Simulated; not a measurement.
**Collinear magnetic orders of HfFe6Ge6**

A self-consistent run ends on one state, which hangs on the start. Several orders of HfFe6Ge6 are therefore started and their energies compared.

Program: an electronic-structure code. Level of theory: PBEsol; plane-wave spin-polarised DFT, collinear, default PAW files, self-consistent single point. Results are calculated unless marked as measured.

Report form: the programs' logs are mostly left out.

## Step 1: Set-up

The structure is hexagonal, space group P6/mmm (No. 191). Conventional cell: a = 5.025 Å, b = 5.025 Å, c = 8.015 Å, α = 90.00°, β = 90.00°, γ = 120.00°. Nearest to Hf lie 8 Ge at 2.73 to 2.90 Å. Nearest to Fe lie 6 Ge at 2.46 to 2.62 Å and 4 Fe at 2.51 Å. Nearest to Ge lie 6 Fe at 2.49 Å. Nearest to Ge lie 6 Fe at 2.46 Å and 3 Ge at 2.90 Å and 3 Hf at 2.90 Å. Nearest to Ge lie 1 Ge at 2.55 Å and 6 Fe at 2.62 Å and 1 Hf at 2.73 Å. Farther neighbours are not listed.

## Step 2: Start 1: ferro ++++++

A self-consistent run from these starting moments shows which magnetic state they lead to.

All moments start parallel, the simplest order.

input.yaml reads:

```yaml
crystal:
  lattice:
    - [5.025, 0.0, 0.0]
    - [-2.5125, 4.351777654, 0.0]
    - [0.0, 0.0, 8.0149]
  atoms:
    - { symbol: Hf, position: [0.0, 0.0, 0.0] }
    - { symbol: Fe, position: [0.5, 0.0, 0.248], spin: 2.8 }
    - { symbol: Fe, position: [0.5, 0.5, 0.248], spin: 2.8 }
    - { symbol: Fe, position: [0.0, 0.5, 0.248], spin: 2.8 }
    - { symbol: Fe, position: [0.0, 0.5, 0.752], spin: 2.8 }
    - { symbol: Fe, position: [0.5, 0.5, 0.752], spin: 2.8 }
    - { symbol: Fe, position: [0.5, 0.0, 0.752], spin: 2.8 }
    - { symbol: Ge, position: [0.3333333333, 0.6666666667, 0.5] }
    - { symbol: Ge, position: [0.6666666667, 0.3333333333, 0.5] }
    - { symbol: Ge, position: [0.3333333333, 0.6666666667, 0.0] }
    - { symbol: Ge, position: [0.6666666667, 0.3333333333, 0.0] }
    - { symbol: Ge, position: [0.0, 0.0, 0.341] }
    - { symbol: Ge, position: [0.0, 0.0, 0.659] }
magnetization:
  spin_polarized: true
kpoints:
  mp_grid: { grid: [10, 10, 6] }
hamiltonian:
  xc: pbesol
scf:
  occupations: { method: fermi_dirac, width: 0.1 }
  lower_state_search: "off"
checkpoint:
  write: ground.run
  compress: false
  write_wavefunctions: false
  write_every: 100000
```

Started as:

```sh
$ dft run input.yaml --threads 8 --pin off --max-ram 16384MiB --backend cpu --events-out ev --progress --plain --runs-dir out
```

Wall time 46 s (8 threads of Arm Neoverse V1, shared host); peak memory 2.5 GiB; 6 min of CPU time.

Site moment by atom:

| atom | site moment (μB) |
| --- | --- |
| Hf1 | 0.00 |
| Fe2 | 1.51 |
| Fe3 | 1.51 |
| Fe4 | 1.51 |
| Fe5 | 1.51 |
| Fe6 | 1.51 |
| Fe7 | 1.51 |
| Ge8 | -0.04 |
| Ge9 | -0.04 |
| Ge10 | -0.04 |
| Ge11 | -0.04 |
| Ge12 | -0.04 |
| Ge13 | -0.04 |

The run ends ferromagnetic, with moments up to 1.51 μB.

## Step 3: Order 2, typed as antiferro ++−−+−

Opposed moments come next; the k mesh has the same density, so that energies compare.

input.yaml, as its differences from that of step 2:

```diff
@@ -9,6 +9,6 @@
     - { symbol: Fe, position: [0.5, 0.5, 0.248], spin: 2.8 }
-    - { symbol: Fe, position: [0.0, 0.5, 0.248], spin: 2.8 }
-    - { symbol: Fe, position: [0.0, 0.5, 0.752], spin: 2.8 }
+    - { symbol: Fe, position: [0.0, 0.5, 0.248], spin: -2.8 }
+    - { symbol: Fe, position: [0.0, 0.5, 0.752], spin: -2.8 }
     - { symbol: Fe, position: [0.5, 0.5, 0.752], spin: 2.8 }
-    - { symbol: Fe, position: [0.5, 0.0, 0.752], spin: 2.8 }
+    - { symbol: Fe, position: [0.5, 0.0, 0.752], spin: -2.8 }
     - { symbol: Ge, position: [0.3333333333, 0.6666666667, 0.5] }
```

Elapsed: 6.3 min, on 8 threads; peak memory 6.3 GiB.

Residual by cycle:

cycle, log10 residual and a bar from the least value:
```
        1        1.7 ##############################
        3        1.4 ############################
        6       -0.1 ###############
        8       -1.3 ######
       10       -2.0 
       13       -0.6 ###########
       15       -1.0 #########
       18       -1.6 ###
       20       -0.5 ############
       22       -1.9 
       25       -0.8 ##########
       27       -1.3 ######
```

The run was cut off at its time limit.

After 27 cycles the residual stands at 0.055.

The program's message: “Error: SIGTERM received: cancelled by the caller after 27 completed SCF iterations”

## Step 4: Start 3: antiferro ++−+−−

input.yaml, as its differences from that of step 3:

```diff
@@ -10,4 +10,4 @@
     - { symbol: Fe, position: [0.0, 0.5, 0.248], spin: -2.8 }
-    - { symbol: Fe, position: [0.0, 0.5, 0.752], spin: -2.8 }
-    - { symbol: Fe, position: [0.5, 0.5, 0.752], spin: 2.8 }
+    - { symbol: Fe, position: [0.0, 0.5, 0.752], spin: 2.8 }
+    - { symbol: Fe, position: [0.5, 0.5, 0.752], spin: -2.8 }
     - { symbol: Fe, position: [0.5, 0.0, 0.752], spin: -2.8 }
```

Wall time 6.5 min (8 threads); peak memory 4.2 GiB.

Residual by cycle:

cycle, log10 residual and a bar from the least value:
```
        1        1.7 ##############################
        5       -0.1 ##################
        9       -2.4 ###
       13       -0.2 ##################
       17       -1.5 #########
       21       -2.9 
       24       -0.6 ###############
       28       -0.9 #############
       32       -0.6 ###############
       36       -1.0 #############
       40       -0.2 ##################
       44       -0.3 #################
```

The run was cut off at its time limit.

After 44 cycles the residual stands at 0.46.

The program's message: “Error: SIGTERM received: cancelled by the caller after 44 completed SCF iterations”

## Step 5: Order 4, typed as antiferro +++−−−

input.yaml, as its differences from that of step 4:

```diff
@@ -9,4 +9,4 @@
     - { symbol: Fe, position: [0.5, 0.5, 0.248], spin: 2.8 }
-    - { symbol: Fe, position: [0.0, 0.5, 0.248], spin: -2.8 }
-    - { symbol: Fe, position: [0.0, 0.5, 0.752], spin: 2.8 }
+    - { symbol: Fe, position: [0.0, 0.5, 0.248], spin: 2.8 }
+    - { symbol: Fe, position: [0.0, 0.5, 0.752], spin: -2.8 }
     - { symbol: Fe, position: [0.5, 0.5, 0.752], spin: -2.8 }
```

Elapsed: 95 s, on 8 threads; peak memory 2.4 GiB; 12 min of CPU time.

The run ends antiferromagnetic, with moments up to 1.69 μB, 12.5 meV an atom below the first run in free energy.

## Step 6: Start 5: ferri ++++−−

input.yaml, as its differences from that of step 5:

```diff
@@ -10,3 +10,3 @@
     - { symbol: Fe, position: [0.0, 0.5, 0.248], spin: 2.8 }
-    - { symbol: Fe, position: [0.0, 0.5, 0.752], spin: -2.8 }
+    - { symbol: Fe, position: [0.0, 0.5, 0.752], spin: 2.8 }
     - { symbol: Fe, position: [0.5, 0.5, 0.752], spin: -2.8 }
```

It took 6.5 min on 8 threads; peak memory 4.2 GiB.

Residual by cycle:

cycle, log10 residual and a bar from the least value:
```
        1        1.7 ##############################
        5        0.1 ##################
        9       -1.7 ###
       13       -0.5 #############
       17       -2.1 
       21       -1.7 ###
       25       -0.5 #############
       29       -2.0 #
       33       -1.9 #
       37       -0.8 ##########
       41       -0.8 ##########
       45        0.6 #####################
```

The run was cut off at its time limit.

After 45 cycles the residual stands at 3.7.

The program's message: “Error: SIGTERM received: cancelled by the caller after 45 completed SCF iterations”

## Step 7: The states side by side

Lowest of the starts tried; no proof of the ground state. Ranking, by row:

| typed order | final state | order kept | energy over the lowest (meV an atom) | energy (meV a magnetic atom) | largest moment (μB) | net moment (μB a cell) | atoms |
| --- | --- | --- | --- | --- | --- | --- | --- |
| antiferro +++--- | antiferromagnetic | yes | 0 | 0 | 1.687 | 0 | 13 |
| ferro ++++++ | ferromagnetic | yes | 12.54 | 27.18 | 1.508 | 8.705 | 13 |

## Step 8: Summary of results

| Quantity | Value |
| --- | --- |
| lowest state found | antiferromagnetic (typed antiferro +++−−−) |
| largest site moment in that state | 1.69 μB |
| net moment a cell in that state | 0 μB |
| next state | ferromagnetic, 27.2 meV a magnetic atom higher |

In words: Of the runs that finished, the antiferromagnetic state from the start «antiferro +++−−−» lies lowest, with moments up to 1.69 μB, 27 meV a magnetic atom below the next, a ferromagnetic state. Not in the ranking, since the run did not finish: «antiferro ++−−+−», «antiferro ++−+−−» and «ferri ++++−−». These are free energies at a smearing of 0.1 eV; extrapolated to zero width the step to the next state is 32.0 meV a magnetic atom.

What this leaves open: Only free energies at a smearing of 0.1 eV are compared; with states at the Fermi level the differences shift at zero width. Only 2 distinct collinear end states were compared; further patterns, canted and longer-period orders are not in the ranking. The cell is a database entry; whether it is the phase that this substance takes at low temperature was not checked, so the results belong to this structure alone. The program's own search for lower states was off in the run that this rests on.

[Logs and program files are shortened in this print: banners, set-up blocks, solver, clock and traceback lines can be left out without a mark of their own.]

[Logs are printed without paths, hosts, clocks, repeated set-up lines and the standing remarks that a program may print on its own settings, such as how far it seeks lower states.]

[Hosts, paths, dates, database ids (printed as entryN), source tags and the programs' standing remarks are cut or masked in the printed files.]

[Where a cell is said to come from a database of computed structures, the database is the Materials Project.]
